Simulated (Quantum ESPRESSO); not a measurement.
# MnAs: parallel and opposed starts

A self-consistent run ends on one state, which hangs on the start. Several orders of MnAs are started in Quantum ESPRESSO and their energies compared.

Calculated with Quantum ESPRESSO 7.5; PBEsol; plane waves with GBRV 1.5 PBEsol potentials, no spin-orbit coupling.

The database entry behind the starting cell differs from later determinations by our own check (0.1 to 0.3 % short, probably kX units), so it need not match the best structure at ambient conditions.

**1. Starting point**

The structure is hexagonal, space group P6_3/mmc (No. 194). The conventional cell has a = 3.710 Å, b = 3.710 Å, c = 5.691 Å, α = 90.00°, β = 90.00°, γ = 120.00°. Mn has 6 As at 2.57 Å and 2 Mn at 2.85 Å nearest. Nearest to As lie 6 Mn at 2.57 Å. Farther neighbours are not listed.

The cell comes from the Crystallography Open Database.

**2. Start 1: ferro ++**

The signs are those of the starting moments on the seeded atoms, the atoms that are given a moment.

Input file pw.in:

```
&CONTROL
  calculation = 'scf'
  prefix = 'pwscf'
  outdir = './tmp'
  pseudo_dir = './pseudo'
  disk_io = 'nowf'
/
&SYSTEM
  ibrav = 0
  celldm(1) = 8
  nat = 4
  ntyp = 2
  ecutwfc = 40
  ecutrho = 280
  nbnd = 32
  occupations = 'smearing'
  smearing = 'fd'
  degauss = 0.00367493
  nspin = 2
  starting_magnetization(1) = 0.2333
  starting_magnetization(2) = 0
/
&ELECTRONS
  conv_thr = 8d-09
  electron_maxstep = 150
  mixing_beta = 0.3
/
ATOMIC_SPECIES
Mn     54.9380 mn_pbesol_v1.5.uspp.F.UPF
As     74.9216 as_pbesol_v1.uspp.F.UPF
CELL_PARAMETERS alat
   0.8763604902952    0.0000000000000    0.0000000000000
  -0.4381802451476    0.7589504474591    0.0000000000000
   0.0000000000000    0.0000000000000    1.3443039219057
ATOMIC_POSITIONS crystal
Mn      0.0000000000    0.0000000000    0.0000000000
Mn      0.0000000000    0.0000000000    0.5000000000
As      0.3333333333    0.6666666667    0.2500000000
As      0.6666666667    0.3333333333    0.7500000000
K_POINTS automatic
14 14 8 0 0 0
```

Launch:

```console
$ OMP_NUM_THREADS=1 mpirun -n 4 pw.x -nk 4 -in pw.in > pw.out
```

The program printed:

```text
Program PWSCF v.7.5 starts

     Message from routine setup:
     using ibrav=0 with symmetry is DISCOURAGED, use correct ibrav instead

     K-points division:     npool     =       4
     Subspace diagonalization in iterative solution of the eigenvalue problem:

     G-vector sticks info
     --------------------
     sticks:   dense  smooth     PW     G-vecs:    dense   smooth      PW
     Sum         955     547    163                36183    15685    2621

     Using Slab Decomposition

     bravais-lattice index     =            0
     lattice parameter (alat)  =       8.0000  a.u.
     unit-cell volume          =     457.7872 (a.u.)^3
     number of atoms/cell      =            4
     number of atomic types    =            2
     number of electrons       =        40.00
     number of Kohn-Sham states=           32
     kinetic-energy cutoff     =      40.0000  Ry
     charge density cutoff     =     280.0000  Ry
     scf convergence threshold =      8.0E-09
     mixing beta               =       0.3000
     number of iterations used =            8  plain     mixing
     Exchange-correlation= SLA  PW   PSX  PSC
                           (   1   4  10   8   0   0   0)

     celldm(1)=   8.000000  celldm(2)=   0.000000  celldm(3)=   0.000000
     celldm(4)=   0.000000  celldm(5)=   0.000000  celldm(6)=   0.000000

     crystal axes: (cart. coord. in units of alat)
               a(1) = (   0.876360   0.000000   0.000000 )
               a(2) = (  -0.438180   0.758950   0.000000 )
               a(3) = (   0.000000   0.000000   1.344304 )

     reciprocal axes: (cart. coord. in units 2 pi/alat)
               b(1) = (  1.141083  0.658805 -0.000000 )
               b(2) = (  0.000000  1.317609  0.000000 )
               b(3) = (  0.000000 -0.000000  0.743879 )

     PseudoPot. # 1 for Mn read from file:
     mn_pbesol_v1.5.uspp.F.UPF
     Pseudo is Ultrasoft + core correction, Zval = 15.0
     Generated by new atomic code, or converted to UPF format
     Using radial grid of  859 points,  6 beta functions with:
                l(1) =   0
                l(2) =   0
                l(3) =   1
                l(4) =   1
                l(5) =   2
                l(6) =   2
     Q(r) pseudized with  8 coefficients,  rinner =    0.950   0.950   0.950
                                                       0.950   0.950

     PseudoPot. # 2 for As read from file:
     as_pbesol_v1.uspp.F.UPF
     Pseudo is Ultrasoft + core correction, Zval =  5.0
     Generated by new atomic code, or converted to UPF format
     Using radial grid of  875 points,  6 beta functions with:
                l(1) =   0
                l(2) =   0
                l(3) =   1
                l(4) =   1
                l(5) =   2
                l(6) =   2
     Q(r) pseudized with  8 coefficients,  rinner =    1.300   1.300   1.300
                                                       1.300   1.300

     atomic species   valence    mass     pseudopotential
     Mn               15.00    54.93800     Mn( 1.00)
     As                5.00    74.92160     As( 1.00)

     Starting magnetic structure
     atomic species   magnetization
     Mn              0.233
     As              0.000

     24 Sym. Ops., with inversion, found (12 have fractional translation)

   Cartesian axes

     site n.     atom                  positions (alat units)
         1        Mn     tau(   1) = (   0.0000000   0.0000000   0.0000000  )
         2        Mn     tau(   2) = (   0.0000000   0.0000000   0.6721520  )
         3        As     tau(   3) = (  -0.0000000   0.5059670   0.3360760  )
         4        As     tau(   4) = (   0.4381802   0.2529835   1.0082279  )

     number of k points=   120  Fermi-Dirac smearing, width (Ry)=  0.0037

     Number of k-points >= 100: set verbosity='high' to print them.

     Dense  grid:    36183 G-vectors     FFT dimensions: (  40,  40,  60)

     Smooth grid:    15685 G-vectors     FFT dimensions: (  30,  30,  48)

     Check: negative core charge=   -0.000025
     Generating pointlists ...
     new r_m :   0.2506 (alat units)  2.0045 (a.u.) for type    1
     new r_m :   0.2506 (alat units)  2.0045 (a.u.) for type    2

     Initial potential from superposition of free atoms

     starting charge      38.9994, renormalised to      40.0000
     Starting wfcs are   34 randomized atomic wfcs

     Self-consistent Calculation

     iteration #  1     ecut=    40.00 Ry     beta= 0.30
     Davidson diagonalization with overlap
     ethr =  1.00E-02,  avg # of iterations =  4.3

     total energy              =    -501.32814485 Ry
     estimated scf accuracy    <       2.81506316 Ry

     total magnetization       =     5.91 Bohr mag/cell
     absolute magnetization    =     6.14 Bohr mag/cell

     iteration #  2     ecut=    40.00 Ry     beta= 0.30
     Davidson diagonalization with overlap
     ethr =  7.04E-03,  avg # of iterations =  2.1

     total energy              =    -501.84142507 Ry
     estimated scf accuracy    <       2.33740614 Ry

     total magnetization       =     4.94 Bohr mag/cell
     absolute magnetization    =     5.64 Bohr mag/cell

     iteration #  3     ecut=    40.00 Ry     beta= 0.30
     Davidson diagonalization with overlap
     ethr =  5.84E-03,  avg # of iterations =  1.2

     total energy              =    -502.15833892 Ry
     estimated scf accuracy    <       0.04327624 Ry

     total magnetization       =     6.13 Bohr mag/cell
     absolute magnetization    =     6.69 Bohr mag/cell

     [... further iterations left out ...]

     iteration #  9     ecut=    40.00 Ry     beta= 0.30
     Davidson diagonalization with overlap
     ethr =  6.65E-08,  avg # of iterations =  1.8

     total energy              =    -502.17025566 Ry
     estimated scf accuracy    <       0.00000715 Ry

     total magnetization       =     6.24 Bohr mag/cell
     absolute magnetization    =     6.99 Bohr mag/cell

     iteration # 10     ecut=    40.00 Ry     beta= 0.30
     Davidson diagonalization with overlap
     ethr =  1.79E-08,  avg # of iterations =  3.7

     total energy              =    -502.17025876 Ry
     estimated scf accuracy    <       0.00000091 Ry

     total magnetization       =     6.25 Bohr mag/cell
     absolute magnetization    =     7.00 Bohr mag/cell

     iteration # 11     ecut=    40.00 Ry     beta= 0.30
     Davidson diagonalization with overlap
     ethr =  2.27E-09,  avg # of iterations =  4.5

     total energy              =    -502.17025957 Ry
     estimated scf accuracy    <       0.00000013 Ry

     total magnetization       =     6.25 Bohr mag/cell
     absolute magnetization    =     7.00 Bohr mag/cell

     iteration # 12     ecut=    40.00 Ry     beta= 0.30
     Davidson diagonalization with overlap
     ethr =  3.24E-10,  avg # of iterations =  2.8

     Magnetic moment per site  (integrated on atomic sphere of radius R)
     atom   1 (R=0.251)  charge= 13.3563  magn=  3.1416
     atom   2 (R=0.251)  charge= 13.3563  magn=  3.1416
     atom   3 (R=0.251)  charge=  2.9902  magn= -0.1260
     atom   4 (R=0.251)  charge=  2.9902  magn= -0.1260

     End of self-consistent calculation

     Number of k-points >= 100: set verbosity='high' to print the bands.

     the Fermi energy is    11.0997 ev

!    total energy              =    -502.17025963 Ry
     estimated scf accuracy    <          5.6E-09 Ry
     smearing contrib. (-TS)   =      -0.00163244 Ry
     internal energy E=F+TS    =    -502.16862719 Ry

     The total energy is F=E-TS. E is the sum of the following terms:
     one-electron contribution =    -273.74325333 Ry
     hartree contribution      =     152.39598914 Ry
     xc contribution           =    -115.33600099 Ry
     ewald contribution        =    -265.48536201 Ry

     total magnetization       =     6.25 Bohr mag/cell
     absolute magnetization    =     7.00 Bohr mag/cell

     convergence has been achieved in  12 iterations

=------------------------------------------------------------------------------=
   JOB DONE.
=------------------------------------------------------------------------------=
```

It took 1.8 min on 4 MPI ranks of Intel Xeon at 2.70GHz, shared host; peak memory 0.64 GiB; 7.2 min of CPU time.

Spin moment in the atom's sphere by atom:

```csv
atom,spin moment in the atom's sphere (μB)
Mn1,3.14
Mn2,3.14
As3,-0.13
As4,-0.13
```

Read from the output:

- smearing term TS: 0.02221 eV
- magnetization: 6.248 μB
- absolute magnetization: 7 μB
- final state: ferromagnetic

**3. Start 2: antiferro +−**

Edit pw.in of step 2 so:

```diff
@@ -11,6 +11,6 @@
   nat = 4
-  ntyp = 2
+  ntyp = 3
   ecutwfc = 40
   ecutrho = 280
-  nbnd = 32
+  nbnd = 28
   occupations = 'smearing'
@@ -20,3 +20,4 @@
   starting_magnetization(1) = 0.2333
-  starting_magnetization(2) = 0
+  starting_magnetization(2) = -0.2333
+  starting_magnetization(3) = 0
 /
@@ -28,3 +29,4 @@
 ATOMIC_SPECIES
-Mn     54.9380 mn_pbesol_v1.5.uspp.F.UPF
+Mn1    54.9380 mn_pbesol_v1.5.uspp.F.UPF
+Mn2    54.9380 mn_pbesol_v1.5.uspp.F.UPF
 As     74.9216 as_pbesol_v1.uspp.F.UPF
@@ -35,4 +37,4 @@
 ATOMIC_POSITIONS crystal
-Mn      0.0000000000    0.0000000000    0.0000000000
-Mn      0.0000000000    0.0000000000    0.5000000000
+Mn1     0.0000000000    0.0000000000    0.0000000000
+Mn2     0.0000000000    0.0000000000    0.5000000000
 As      0.3333333333    0.6666666667    0.2500000000
```

The program printed:

```text
[banner, memory and clock lines left out]
Program PWSCF v.7.5 starts

     Message from routine setup:
     using ibrav=0 with symmetry is DISCOURAGED, use correct ibrav instead

     bravais-lattice index     =            0
     lattice parameter (alat)  =       8.0000  a.u.
     unit-cell volume          =     457.7872 (a.u.)^3
     number of atoms/cell      =            4
     number of atomic types    =            3
     number of electrons       =        40.00
     number of Kohn-Sham states=           28
     kinetic-energy cutoff     =      40.0000  Ry
     charge density cutoff     =     280.0000  Ry
     scf convergence threshold =      8.0E-09
     mixing beta               =       0.3000
     number of iterations used =            8  plain     mixing
     Exchange-correlation= SLA  PW   PSX  PSC
                           (   1   4  10   8   0   0   0)

     celldm(1)=   8.000000  celldm(2)=   0.000000  celldm(3)=   0.000000
     celldm(4)=   0.000000  celldm(5)=   0.000000  celldm(6)=   0.000000

     crystal axes: (cart. coord. in units of alat)
               a(1) = (   0.876360   0.000000   0.000000 )
               a(2) = (  -0.438180   0.758950   0.000000 )
               a(3) = (   0.000000   0.000000   1.344304 )

     reciprocal axes: (cart. coord. in units 2 pi/alat)
               b(1) = (  1.141083  0.658805 -0.000000 )
               b(2) = (  0.000000  1.317609  0.000000 )
               b(3) = (  0.000000 -0.000000  0.743879 )

     PseudoPot. # 1 for Mn read from file:
     mn_pbesol_v1.5.uspp.F.UPF
     Pseudo is Ultrasoft + core correction, Zval = 15.0

     PseudoPot. # 2 for Mn read from file:
     mn_pbesol_v1.5.uspp.F.UPF
     Pseudo is Ultrasoft + core correction, Zval = 15.0

     PseudoPot. # 3 for As read from file:
     as_pbesol_v1.uspp.F.UPF
     Pseudo is Ultrasoft + core correction, Zval =  5.0

     atomic species   valence    mass     pseudopotential
     Mn1              15.00    54.93800     Mn( 1.00)
     Mn2              15.00    54.93800     Mn( 1.00)
     As                5.00    74.92160     As( 1.00)

     Starting magnetic structure
     atomic species   magnetization
     Mn1             0.233
     Mn2            -0.233
     As              0.000

     12 Sym. Ops., with inversion, found

   Cartesian axes

     site n.     atom                  positions (alat units)
         1        Mn1    tau(   1) = (   0.0000000   0.0000000   0.0000000  )
         2        Mn2    tau(   2) = (   0.0000000   0.0000000   0.6721520  )
         3        As     tau(   3) = (  -0.0000000   0.5059670   0.3360760  )
         4        As     tau(   4) = (   0.4381802   0.2529835   1.0082279  )

     number of k points=   168  Fermi-Dirac smearing, width (Ry)=  0.0037

     Number of k-points >= 100: set verbosity='high' to print them.

     Dense  grid:    36183 G-vectors     FFT dimensions: (  40,  40,  60)

     Smooth grid:    15685 G-vectors     FFT dimensions: (  30,  30,  45)

     Check: negative core charge=   -0.000025
     Generating pointlists ...
     new r_m :   0.2506 (alat units)  2.0045 (a.u.) for type    1
     new r_m :   0.2506 (alat units)  2.0045 (a.u.) for type    2
     new r_m :   0.2506 (alat units)  2.0045 (a.u.) for type    3

     Initial potential from superposition of free atoms

     starting charge      38.9994, renormalised to      40.0000
     Starting wfcs are   34 randomized atomic wfcs

     Self-consistent Calculation

     iteration #  1     ecut=    40.00 Ry     beta= 0.30
     Davidson diagonalization with overlap
     ethr =  1.00E-02,  avg # of iterations =  2.7

     total energy              =    -501.43066185 Ry
     estimated scf accuracy    <       2.56392598 Ry

     total magnetization       =     0.00 Bohr mag/cell
     absolute magnetization    =     6.11 Bohr mag/cell

     iteration #  2     ecut=    40.00 Ry     beta= 0.30
     Davidson diagonalization with overlap
     ethr =  6.41E-03,  avg # of iterations =  2.4

     total energy              =    -501.90376639 Ry
     estimated scf accuracy    <       1.77895236 Ry

     total magnetization       =    -0.01 Bohr mag/cell
     absolute magnetization    =     5.54 Bohr mag/cell

     [... further iterations left out ...]

     iteration # 13     ecut=    40.00 Ry     beta= 0.30
     Davidson diagonalization with overlap
     ethr =  5.24E-11,  avg # of iterations =  3.7

     total energy              =    -502.15949321 Ry
     estimated scf accuracy    <          9.6E-09 Ry

     total magnetization       =    -0.00 Bohr mag/cell
     absolute magnetization    =     6.57 Bohr mag/cell

     iteration # 14     ecut=    40.00 Ry     beta= 0.30
     Davidson diagonalization with overlap
     ethr =  2.39E-11,  avg # of iterations =  2.1

     Magnetic moment per site  (integrated on atomic sphere of radius R)
     atom   1 (R=0.251)  charge= 13.3604  magn=  3.0039
     atom   2 (R=0.251)  charge= 13.3604  magn= -3.0041
     atom   3 (R=0.251)  charge=  2.9829  magn=  0.0000
     atom   4 (R=0.251)  charge=  2.9829  magn=  0.0000

     End of self-consistent calculation

     Number of k-points >= 100: set verbosity='high' to print the bands.

     the Fermi energy is    10.9270 ev

!    total energy              =    -502.15949323 Ry
     estimated scf accuracy    <          7.7E-10 Ry
     smearing contrib. (-TS)   =      -0.00230094 Ry
     internal energy E=F+TS    =    -502.15719230 Ry

     The total energy is F=E-TS. E is the sum of the following terms:
     one-electron contribution =    -273.73845490 Ry
     hartree contribution      =     152.35740188 Ry
     xc contribution           =    -115.29077726 Ry
     ewald contribution        =    -265.48536201 Ry

     total magnetization       =    -0.00 Bohr mag/cell
     absolute magnetization    =     6.57 Bohr mag/cell

     convergence has been achieved in  14 iterations
```

Run time: 2.6 min. Hardware: 4 MPI ranks; peak memory 0.7 GiB; 10 min of CPU time.

Spin moment in the atom's sphere by atom:

```csv
atom,spin moment in the atom's sphere (μB)
Mn1,3.00
Mn2,-3.00
As3,0.00
As4,0.00
```

This step gave:

```
smearing term TS       : 0.03131 eV
magnetization          : 0 μB
absolute magnetization : 6.566 μB
final state            : antiferromagnetic
```

(Part 1 of 2 ends here.)

[Logs and program files are shortened in this print: banners, set-up blocks, solver, clock and traceback lines can be left out without a mark of their own.]

[Logs are printed without paths, hosts, clocks, repeated set-up lines and the standing remarks that a program may print on its own settings, such as how far it seeks lower states.]

[Hosts, paths, dates, database ids (printed as entryN), source tags and the programs' standing remarks are cut or masked in the printed files.]

[Where a cell is said to come from a database of computed structures, the database is the Materials Project.]
